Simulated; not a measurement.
# The hydrogen on a lattice site H_C in SiC (P6_3mc) at charge +2

Aim: the structure, spin and electronic states of H_C in SiC (P6_3mc) with charge +2. The model is a cell of 108 host atoms with 1 C taken out and 1 H put in.

Main program and level: unnamed code; plane-wave PAW DFT, r2SCAN and PBEsol; relaxation and single points of a defect supercell at fixed charge in a uniform background.

Most raw output is cut from this account.

## Step 1: The structure

The cell holds 108 atoms: 54 Si, 53 C and 1 H. Its edges and angles: a = 9.236 Å, b = 9.236 Å, c = 15.108 Å, α = 90.0°, β = 90.0°, γ = 120.0°. It derives from SiC (space group P6_3mc). Nearest the centre at fractional (0.556, 0.444, 0.542): H59 at 0.00 Å, Si89 at 1.89 Å, Si53 at 1.89 Å, Si101 at 1.89 Å, Si51 at 1.89 Å, C23 at 3.08 Å, C47 at 3.08 Å, C11 at 3.08 Å. The cell carries charge +2.

The host's dielectric constants go in as inputs: (7.09, 7.09, 7.35) for the electrons alone, (10.43, 10.43, 10.95) with the ions, computed on the host (DFPT, PBEsol, on the r2SCAN cell), and a cell off the functional's own equilibrium shifts the ionic part.

The cell's shortest repeat is 9.2 Å.

The total moment is held at 1 μB.

## Step 2: Relaxation, r2SCAN

Each atom starts 0.05 Å or so off its site in a random direction: a symmetric start keeps its symmetry, and would miss off-centre moves and Jahn–Teller distortions. Forces are taken at one point at (¼, ¼, ¼). The cell holds 2 electrons fewer than the neutral one, with a uniform background that keeps it neutral on the whole. The electron count is odd, so at least one spin is unpaired; this run locks the moment at 1 μB.

The input, qp2_M1.relax/input.yaml:

```yaml
crystal:
  lattice:
    - [9.23599493, 0.0, 0.0]
    - [-4.61799746, 7.99860624, 0.0]
    - [0.0, 0.0, 15.1078644]
  atoms:
    - { symbol: Si, position: [0.11111111, 0.22222222, 0.8329854] }
    - { symbol: Si, position: [0.22222222, 0.11111111, 0.3329854] }
    - { symbol: Si, position: [0.22222222, 0.11111111, 0.66650102] }
[... 1 atom line left out ...]
    - { symbol: Si, position: [0.0, 0.0, 0.49972248] }
[... 3 atom lines left out ...]
    - { symbol: C, position: [0.11111111, 0.22222222, 0.70799668] }
[... 1 atom line left out ...]
    - { symbol: C, position: [0.22222222, 0.11111111, 0.54152848] }
[... 2 atom lines left out ...]
    - { symbol: Si, position: [0.22222222, 0.44444444, 0.3329854] }
    - { symbol: Si, position: [0.22222222, 0.44444444, 0.66650102] }
[... 1 atom line left out ...]
    - { symbol: Si, position: [0.0, 0.33333333, 0.49972248] }
[... 5 atom lines left out ...]
    - { symbol: C, position: [0.22222222, 0.44444444, 0.54152848] }
[... 5 atom lines left out ...]
    - { symbol: Si, position: [0.0, 0.66666667, 0.49972248] }
[... 2 atom lines left out ...]
    - { symbol: C, position: [0.0, 0.66666667, 0.37436694] }
[... 4 atom lines left out ...]
    - { symbol: Si, position: [0.44444444, 0.22222222, 0.8329854] }
    - { symbol: Si, position: [0.55555556, 0.11111111, 0.3329854] }
    - { symbol: Si, position: [0.55555556, 0.11111111, 0.66650102] }
[... 1 atom line left out ...]
    - { symbol: Si, position: [0.33333333, 0.0, 0.49972248] }
[... 2 atom lines left out ...]
    - { symbol: C, position: [0.33333333, 0.0, 0.37436694] }
    - { symbol: C, position: [0.44444444, 0.22222222, 0.70799668] }
[... 1 atom line left out ...]
    - { symbol: C, position: [0.55555556, 0.11111111, 0.54152848] }
[... 1 atom line left out ...]
    - { symbol: Si, position: [0.44444444, 0.55555556, 0.8329854] }
    - { symbol: Si, position: [0.55555556, 0.44444444, 0.3329854] }
    - { symbol: Si, position: [0.55555556, 0.44444444, 0.66650102] }
[... 1 atom line left out ...]
    - { symbol: Si, position: [0.33333333, 0.33333333, 0.49972248] }
[... 2 atom lines left out ...]
    - { symbol: C, position: [0.33333333, 0.33333333, 0.37436694] }
    - { symbol: C, position: [0.44444444, 0.55555556, 0.70799668] }
[... 1 atom line left out ...]
    - { symbol: H, position: [0.55555556, 0.44444444, 0.54152848] }
[... 2 atom lines left out ...]
    - { symbol: Si, position: [0.55555556, 0.77777778, 0.3329854] }
    - { symbol: Si, position: [0.55555556, 0.77777778, 0.66650102] }
[... 1 atom line left out ...]
    - { symbol: Si, position: [0.33333333, 0.66666667, 0.49972248] }
[... 2 atom lines left out ...]
    - { symbol: C, position: [0.33333333, 0.66666667, 0.37436694] }
[... 2 atom lines left out ...]
    - { symbol: C, position: [0.55555556, 0.77777778, 0.54152848] }
[... 5 atom lines left out ...]
    - { symbol: Si, position: [0.66666667, 0.0, 0.49972248] }
[... 3 atom lines left out ...]
    - { symbol: C, position: [0.77777778, 0.22222222, 0.70799668] }
[... 3 atom lines left out ...]
    - { symbol: Si, position: [0.77777778, 0.55555556, 0.8329854] }
    - { symbol: Si, position: [0.88888889, 0.44444444, 0.3329854] }
    - { symbol: Si, position: [0.88888889, 0.44444444, 0.66650102] }
[... 1 atom line left out ...]
    - { symbol: Si, position: [0.66666667, 0.33333333, 0.49972248] }
[... 2 atom lines left out ...]
    - { symbol: C, position: [0.66666667, 0.33333333, 0.37436694] }
    - { symbol: C, position: [0.77777778, 0.55555556, 0.70799668] }
[... 1 atom line left out ...]
    - { symbol: C, position: [0.88888889, 0.44444444, 0.54152848] }
[... 2 atom lines left out ...]
    - { symbol: Si, position: [0.88888889, 0.77777778, 0.3329854] }
    - { symbol: Si, position: [0.88888889, 0.77777778, 0.66650102] }
[... 1 atom line left out ...]
    - { symbol: Si, position: [0.66666667, 0.66666667, 0.49972248] }
[... 2 atom lines left out ...]
    - { symbol: C, position: [0.66666667, 0.66666667, 0.37436694] }
    - { symbol: C, position: [0.77777778, 0.88888889, 0.70799668] }
[... 1 atom line left out ...]
    - { symbol: C, position: [0.88888889, 0.77777778, 0.54152848] }
    - { symbol: C, position: [0.77777778, 0.88888889, 0.04152848] }
  host:
    repeats: [3, 3, 1]
    atoms:
      - { symbol: Si, position: [0.33333333, 0.66666667, 0.8329854] }
      - { symbol: Si, position: [0.66666667, 0.33333333, 0.3329854] }
      # ... 10 more atoms of the perfect host
total_charge: 2
basis:
  ecutwfc: 500
  xc_grid: 2
hamiltonian:
  xc: r2scan
  pseudopotentials: { kind: paw, paw: { folder: soft_1 } }
kpoints:
  mp_grid: { grid: [1, 1, 1], shift: [0.25, 0.25, 0.25] }
magnetization:
  spin_polarized: true
  initial_magnetization: 1
  spin_locking: { lock_magnetization: hard }
scf:
  occupations: { method: fixed }
  max_iter: 100
output:
  forces: true
  charged_corrections:
    epsilon: [7.09, 7.09, 7.35]
    static_epsilon: [10.43, 10.43, 10.95]
    defect_position: [0.555556, 0.444444, 0.541528]
relax:
  f_tol: 0.02
  max_steps: 80
  random_displacement: { amplitude: 0.05, seed: 4020 }
checkpoint:
  write: "../qp2_M1.relax.run"
  compress: false
  write_wavefunctions: true
  write_every: 100000
```

The run is started by

```bash
$ dft run input.yaml --threads 4 --pin off --max-ram 15073MiB --backend cpu --events-out ev --progress --plain --runs-dir out
```

Run time: 9.3 min. Hardware: 4 threads of Arm Neoverse V2, shared host; peak memory 5.2 GiB; 37 min of CPU time.

Step by step:

```tsv
step	energy less that of the first step (eV)	largest force component (eV/Å)
1	0.0000	3.1917
2	-3.8918	1.2877
3	-4.9084	0.6149
4	-5.0383	0.3678
5	-5.0307	0.8446
6	-5.0632	0.1300
7	-5.0679	0.0366
8	-5.0683	0.0189
```

Relaxation step 5 was tried and not accepted.

The atoms that moved most (Å, from the sites as typed, ahead of the random displacement, the mean shift of all atoms taken out):

```tsv
atom	dx	dy	dz	length
H59	0.143	0.506	-0.072	0.530
Si51	-0.010	-0.021	0.242	0.243
Si89	0.141	-0.115	-0.071	0.196
Si101	0.026	0.168	-0.043	0.175
Si53	-0.117	-0.119	-0.040	0.172
Si37	0.002	-0.016	0.042	0.046
C107	0.021	0.037	0.003	0.043
Si49	0.000	-0.007	0.037	0.038
```

The largest force component ends at 0.0189 eV/Å, within the tolerance of 0.02 eV/Å. The energy fell by 5.07 eV, counted from the randomly displaced start.

Neighbours of H59 at the end:

```tsv
atom	distance (Å)
Si101	1.565
Si89	2.245
Si51	2.269
Si53	2.426
C107	2.616
C71	2.748
C104	2.775
C93	2.945
C95	2.947
```

## Step 3: Levels and charges at this geometry

Defect states can disperse in a cell of this size, so the energy is taken again at a 2×2×2 shifted mesh, on the relaxed structure. This run also reports how far each state near the gap is spread, and the spin density at the nuclei.

The sampling is now a 2×2×2 shifted mesh.

The input, qp2_M1.point/input.yaml:

```yaml
crystal:
  checkpoint: "../qp2_M1.relax.run"
  host: checkpoint
total_charge: 2
basis:
  ecutwfc: 500
  xc_grid: 2
hamiltonian:
  xc: r2scan
  pseudopotentials: { kind: paw, paw: { folder: soft_1 } }
kpoints:
  mp_grid: { grid: [2, 2, 2], shift: [0.5, 0.5, 0.5] }
magnetization:
  spin_polarized: true
  initial_magnetization: 1
  spin_locking: { lock_magnetization: hard }
scf:
  occupations: { method: fermi_dirac, width: 0.01 }
  max_iter: 100
output:
  forces: true
  eigenvalues: true
  charged_corrections:
    epsilon: [7.09, 7.09, 7.35]
    static_epsilon: [10.43, 10.43, 10.95]
    defect_position: [0.555556, 0.444444, 0.541528]
  eigenstates: { localisation: true }
  populations: true
  efg: {}
checkpoint:
  read: "../qp2_M1.relax.run"
  write: "../qp2_M1.point.run"
  compress: false
  write_wavefunctions: false
  write_every: 100000
```

Elapsed: 8.1 min, on 4 threads; peak memory 9.1 GiB.

Under r2SCAN at a 2×2×2 shifted mesh the largest force component on this structure is 0.22 eV/Å, so it isn't at rest in these settings.

From eigenstates.tsv, first k-point; energies on the run's zero. The participation number counts the atoms that a state is spread over, of 108; bands count from 0.

```tsv
spin	band	energy (eV)	occupation	participation	largest share on	share
down	207	8.619	1.00	68.8	C79	0.03
down	208	8.688	1.00	60.0	C58	0.04
down	209	8.799	1.00	67.3	C10	0.03
down	210	8.875	1.00	63.4	C24	0.04
down	211	8.935	1.00	58.4	C36	0.04
down	212	9.081	1.00	61.5	C36	0.03
down	213	10.764	0.00	13.5	Si53	0.16
down	214	11.537	0.00	14.6	Si51	0.17
down	215	11.723	0.00	17.4	Si53	0.15
down	216	12.199	0.00	76.1	Si101	0.03
down	217	12.362	0.00	95.2	Si89	0.03
up	208	8.681	1.00	59.0	C94	0.04
up	209	8.792	1.00	66.3	C10	0.03
up	210	8.868	1.00	63.2	C24	0.04
up	211	8.928	1.00	58.9	C36	0.04
up	212	9.075	1.00	60.7	C36	0.03
up	213	9.850	1.00	12.0	Si53	0.20
up	214	11.225	0.00	12.2	Si89	0.21
up	215	11.355	0.00	11.9	Si51	0.23
up	216	12.145	0.00	74.7	Si101	0.03
up	217	12.310	0.00	99.1	Si89	0.02
up	218	12.541	0.00	83.8	Si16	0.02
```

Under r2SCAN at the first k-point of a 2×2×2 shifted mesh, the highest filled state is spin up, spread over 12 of 108 atoms, and the lowest empty one, 0.91 eV above it, is spin down, spread over 13 of 108 atoms.

Löwdin populations of the atoms near the centre, and their excess over far atoms of the same element, which can also hold differences between inequivalent host sites (the log counts sites from 0):

```tsv
atom	distance from the centre (Å)	electrons	excess
H59	0.53	1.130	-
Si53	2.05	3.101	0.173
Si101	2.06	3.064	0.135
Si89	2.08	3.014	0.085
Si51	2.13	2.965	0.036
C95	3.05	4.940	-0.027
C93	3.06	4.944	-0.023
C23	3.07	4.937	-0.030
```

The largest moments in the atoms' spheres: Si53 0.06, H59 0.05, C11 0.03, C107 0.03, Si89 0.03, Si101 0.02 μB.

Contact couplings A = (2/3) μ0 ge μB gN μN ρs / (2S h), for each element's most abundant magnetic isotope:

```tsv
atom	isotope	distance from the centre (Å)	contact spin density (e/Å³)	A (MHz)
Si53	29Si	2.05	1.51	-198.6
Si101	29Si	2.06	1.02	-134.2
H59	1H	0.53	0.164	108.6
Si89	29Si	2.08	0.672	-88.4
Si5	29Si	4.75	0.263	-34.6
Si17	29Si	4.74	0.247	-32.6
C107	13C	3.12	0.188	31.4
Si51	29Si	2.13	0.199	-26.2
Si77	29Si	4.75	0.191	-25.1
C71	13C	3.08	0.131	21.9
```

## Step 4: Levels and charges at this geometry, PBEsol

PBEsol on the same structure is run to see how far the result rests on the functional, though not on the errors that semilocal functionals share. This run also reports how far each state near the gap is spread, and the spin density at the nuclei.

qp2_M1.pbesol/input.yaml, as its differences from qp2_M1.point/input.yaml of step 3:

```diff
@@ -5,7 +5,7 @@
 basis:
-  ecutwfc: 500
+  ecutwfc: 420
   xc_grid: 2
 hamiltonian:
-  xc: r2scan
-  pseudopotentials: { kind: paw, paw: { folder: soft_1 } }
+  xc: pbesol
+  pseudopotentials: { kind: paw, paw: { folder: soft_1 }, xc_functional: pbe }
 kpoints:
@@ -30,4 +30,3 @@
 checkpoint:
-  read: "../qp2_M1.relax.run"
-  write: "../qp2_M1.point.run"
+  write: "../qp2_M1.pbesol.run"
   compress: false
```

The job ended after 4.8 min (4 threads; peak memory 6.8 GiB).

Under PBEsol at a 2×2×2 shifted mesh the largest force component on this structure is 0.25 eV/Å, so it isn't at rest in these settings.

The largest moments in the atoms' spheres: H59 0.05, Si53 0.05, C11 0.03, C107 0.03, Si89 0.03, C47 0.02 μB.

Contact couplings A = (2/3) μ0 ge μB gN μN ρs / (2S h), for each element's most abundant magnetic isotope:

```tsv
atom	isotope	distance from the centre (Å)	contact spin density (e/Å³)	A (MHz)
Si53	29Si	2.05	0.986	-129.8
Si101	29Si	2.06	0.830	-109.3
H59	1H	0.53	0.159	105.6
Si89	29Si	2.08	0.474	-62.4
Si17	29Si	4.74	0.252	-33.1
```

From the caveats of place-levels on the r2SCAN run of this state at a 2×2×2 shifted mesh, each cut to its opening words:

- charge +2 (1 μB): it parts from the run that its charge is read beside by 2 carriers, of which the mean alone is read, by its potential at epsilon [7.09, 7.09, 7.35], taken for [...]
- charge +2 (1 μB): the far atoms show a dipole or second moment of the defect's charge, for which the correction takes or leaves out 0.063 eV: further moments aren't read, and [...]
- charge +2 (1 μB): flagged: stability check not made

## Step 5: Outcome

```
charge                                                                 : +2
total moment                                                           : 1.00 μB, locked in the input
energy gained in the first finished relaxation of this state as set up : 5.07 eV, from the randomly displaced start
largest displacement from the ideal sites (r2SCAN)                     : 0.53 Å
neighbours of H59 (r2SCAN)                                             : Si 1.57, Si 2.24, Si 2.27, Si 2.43, C 2.62, C 2.75, C 2.78 Å
move of H59 off its site                                               : 0.53 Å
highest filled state at the first k-point (r2SCAN, 2×2×2 shifted mesh) : spin up, spread over 12 of 108 atoms
lowest empty state at the first k-point (r2SCAN, 2×2×2 shifted mesh)   : 0.91 eV above it, spin down, spread over 13 of 108 atoms
states at the filling edge (PBEsol, 2×2×2 shifted mesh)                : highest filled above lowest empty
```

At charge +2 the cell relaxes by 5.07 eV from its start (a figure that depends in part on that start) in its first finished relaxation; after the last one (r2SCAN) atoms stand up to 0.53 Å from the ideal sites; at the first k-point (r2SCAN, 2×2×2 shifted mesh) the highest filled state is spread over 12 of 108 atoms and the lowest empty one lies 0.91 eV above it. place-levels (r2SCAN) holds charge +2 at 1 μB, and puts (+3/+2) at 0.47 eV (no change of the lowest state) and (+2/+1) at 0.33 eV (no change of the lowest state) above the valence top, with a gap of 2.37 eV. The energy fell by 5.068 eV from the randomly displaced start; against the sites as typed, H59 ends farthest off, by 0.53 Å, once the mean shift is taken out. Under r2SCAN at a 2×2×2 shifted mesh the largest force component on this structure is 0.22 eV/Å, so it isn't at rest in these settings. Against a neutral run at the same places, place-levels reads the difference in charge as narrow (1.34 Å where it is widest against the cell, wide from 1.39 Å); the carrier so read can be that of either run. Under PBEsol at a 2×2×2 shifted mesh, the highest filled level lies above the lowest empty one, over k-points or spin channels, under a smearing of 0.01 eV. What this leaves open (r2SCAN results): r2SCAN makes the gap too small and tends to spread out bound carriers; force components of up to 0.22 eV/Å remain in a run at the final settings.

[Logs are printed without paths, hosts, clocks, repeated set-up lines and the standing remarks that a program may print on its own settings, such as how far it seeks lower states.]

[Hosts, paths, dates, database ids (printed as entryN), source tags and the programs' standing remarks are cut or masked in the printed files.]

[A defect's name tells the site on which it was built; relaxed atoms can leave that site.]

[For some hosts the program warned that the k-mesh of the response run may be too coarse for force constants and the static dielectric constant; such warnings are not shown here.]
